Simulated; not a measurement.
**Magnetic state of Gd in Fm-3m, not its usual structure from several starts**

A self-consistent run ends on one state, which hangs on the start. Several orders of Gd in Fm-3m, not its usual structure are therefore started and their energies compared.

Main program and level: unnamed code; PBEsol with U = 6 eV on Gd f; plane-wave spin-polarised DFT, collinear, default PAW files, self-consistent single point.

Most raw output is cut from this account.

This is not the structure that Gd takes at ambient pressure and room temperature (hexagonal, No. 194); it is a model or a phase of other conditions.

### 1. Set-up

The structure is cubic, space group Fm-3m (No. 225). Conventional cell: a = 5.172 Å, b = 5.172 Å, c = 5.172 Å, α = 90.00°, β = 90.00°, γ = 90.00°. Nearest to Gd lie 12 Gd at 3.66 Å.

### 2. Run 1 (ferro +)

A self-consistent run from these starting moments shows which magnetic state they lead to.

All moments start parallel, the simplest order.

input.yaml

```yaml
crystal:
  lattice:
    - [0.0, 2.5858190855, 2.5858190855]
    - [2.5858190855, 0.0, 2.5858190855]
    - [2.5858190855, 2.5858190855, 0.0]
  atoms:
    - { symbol: Gd, position: [0.0, 0.0, 0.0], spin: 7.0 }
magnetization:
  spin_polarized: true
kpoints:
  mp_grid: { grid: [8, 8, 8] }
hamiltonian:
  xc: pbesol
  hubbard:
    sites: [{ species: Gd, l: f, u_eff: 6.0 }]
    projectors: ortho-atomic
scf:
  occupations: { method: fermi_dirac, width: 0.05 }
  lower_state_search: "off"
checkpoint:
  write: ground.run
  compress: false
  write_wavefunctions: false
  write_every: 100000
```

Launch:

```console
$ dft run input.yaml --threads 4 --pin off --max-ram 8192MiB --backend cpu --events-out ev --progress --plain --runs-dir out
```

It took 1.2 s on 4 threads of Intel Xeon Platinum 8559C (Emerald Rapids), shared host; peak memory 0.32 GiB; 3.2 s of CPU time.

Site moment by atom:

```tsv
atom	site moment (μB)
Gd1	7.51
```

The run ends ferromagnetic, with moments up to 7.51 μB.

### 3. Order 2, typed as antiferro q=(0,1/2,1/2) +−

Wavevectors q are in fractions of the reciprocal vectors of the first cell as typed.

Now an order with opposed moments, at the same cutoff and smearing.

This order needs a doubled cell of 2 atoms.

input.yaml, the sections that differ from step 2:

```yaml
crystal:
  lattice:
    - [0.0, 2.5858190855, 2.5858190855]
    - [5.171638171, 0.0, 5.171638171]
    - [5.171638171, 2.5858190855, 2.5858190855]
  atoms:
    - { symbol: Gd, position: [0.0, 0.0, 0.0], spin: 7.0 }
    - { symbol: Gd, position: [0.0, 0.5, 0.0], spin: -7.0 }
kpoints:
  mp_grid: { grid: [8, 4, 8] }
output:
  write_density: true
  write_potential: true
  elf: true
  volumetric_format: npy
# magnetization, hamiltonian, scf, checkpoint: as in step 2
```

Run time: 2.6 s. Hardware: 4 threads; peak memory 0.52 GiB; 8.5 s of CPU time.

Site moment by atom:

```tsv
atom	site moment (μB)
Gd1	7.32
Gd2	-7.32
```

The run ends antiferromagnetic, with moments up to 7.32 μB, 14.5 meV an atom above the first run in free energy.

### 4. Order 3, typed as antiferro q=(0,0,1/2) +−

The cell is doubled to 2 atoms to hold this order.

This run holds the same structure in another cell (b 7.314 → 3.657 Å, c 6.334 → 7.314 Å, α 30.0 → 60.0°, β 54.7 → 60.0°).

input.yaml, the sections that differ from step 3:

```yaml
crystal:
  lattice:
    - [0.0, 2.5858190855, 2.5858190855]
    - [2.5858190855, 0.0, 2.5858190855]
    - [5.171638171, 5.171638171, 0.0]
  atoms:
    - { symbol: Gd, position: [0.0, 0.0, 0.0], spin: 7.0 }
    - { symbol: Gd, position: [0.0, 0.0, 0.5], spin: -7.0 }
kpoints:
  mp_grid: { grid: [8, 8, 4] }
# magnetization, hamiltonian, scf, checkpoint: as in step 3
# output: removed
```

Elapsed: 2 s, on 4 threads; peak memory 0.47 GiB; 6.5 s of CPU time.

Site moment by atom:

```tsv
atom	site moment (μB)
Gd1	7.37
Gd2	-7.37
```

The run ends antiferromagnetic, with moments up to 7.37 μB, 8.35 meV an atom above the first run in free energy.

### 5. The states side by side

Lowest of the starts tried; no proof of the ground state. Ranking, by row:

```tsv
typed order	final state	order kept	energy over the lowest (meV an atom)	energy (meV a magnetic atom)	largest moment (μB)	net moment (μB a cell)	atoms
ferro +	ferromagnetic	yes	0	0	7.506	7.806	1
antiferro q=(0,0,1/2) +-	antiferromagnetic	yes	8.348	8.348	7.368	0	2
antiferro q=(0,1/2,1/2) +-	antiferromagnetic	yes	14.51	14.51	7.319	0	2
```

### 6. Check by the couplings

Couplings from a run on the lowest state (constrained moments), the nearest shells, then any above a tenth of the largest J:

```tsv
pair	distance (Å)	mean J (meV)	range within the shell (meV)
Gd–Gd	3.66	2.08	0
Gd–Gd	5.17	0.0629	0
Gd–Gd	6.33	-0.928	0
Gd–Gd	7.31	-0.347	0
Gd–Gd	8.18	0.137	0
Gd–Gd	8.96	-0.436	0
Gd–Gd	9.68	0.172	0
Gd–Gd	10.34	-0.277	0
```

With E = −Σ J e·e over ordered pairs, summed pair by pair out to 10.97 Å, the orders cost (meV a magnetic atom):

```tsv
typed order	self-consistent	from the couplings
ferro +	0.0	0.0
antiferro q=(0,0,1/2) +-	8.3	11.3
antiferro q=(0,1/2,1/2) +-	14.5	23.4
```

### 7. Summary of results

```
lowest state found                : ferromagnetic (typed ferro +)
largest site moment in that state : 7.51 μB
net moment a cell in that state   : 7.81 μB
next state                        : antiferromagnetic, 8.35 meV a magnetic atom higher
```

In words: Of the runs that finished, the ferromagnetic state from the start «ferro +» lies lowest, with moments up to 7.51 μB, 8.3 meV a magnetic atom below the next, an antiferromagnetic state. The moments on Gd change by no more than 3 % between the orders, so they keep their size. A coupling run on the lowest state with moments reads a negative rotation (-9.1 meV a cell at q = (0.00, 0.25, 0.25) of its cell, a point of a coarse mesh), so another order, collinear or not, may lie lower; for orders in the ranking the self-consistent energies outweigh this reading. The couplings rank the orders as the self-consistent runs do; the largest miss is 8.86 meV, on an order at 14.5 meV.

Caveats: Only free energies at a smearing of 0.05 eV are compared; with states at the Fermi level the differences shift at zero width. Only 3 distinct end states were reached, which is no proof of the ground state: further patterns and wavevectors are not in the ranking. The cell is a computed entry of a database, at its computed volume; whether it is the phase that this substance takes at low temperature was not checked, so the results belong to this structure alone. The program's own search for lower states was off in the run that this rests on. The 4f shell is half filled, so it carries no orbital moment to first order.

[Logs and program files are shortened in this print: banners, set-up blocks, solver, clock and traceback lines can be left out without a mark of their own.]

[Logs are printed without paths, hosts, clocks, repeated set-up lines and the standing remarks that a program may print on its own settings, such as how far it seeks lower states.]

[Hosts, paths, dates, database ids (printed as entryN), source tags and the programs' standing remarks are cut or masked in the printed files.]

[Where a cell is said to come from a database of computed structures, the database is the Materials Project.]
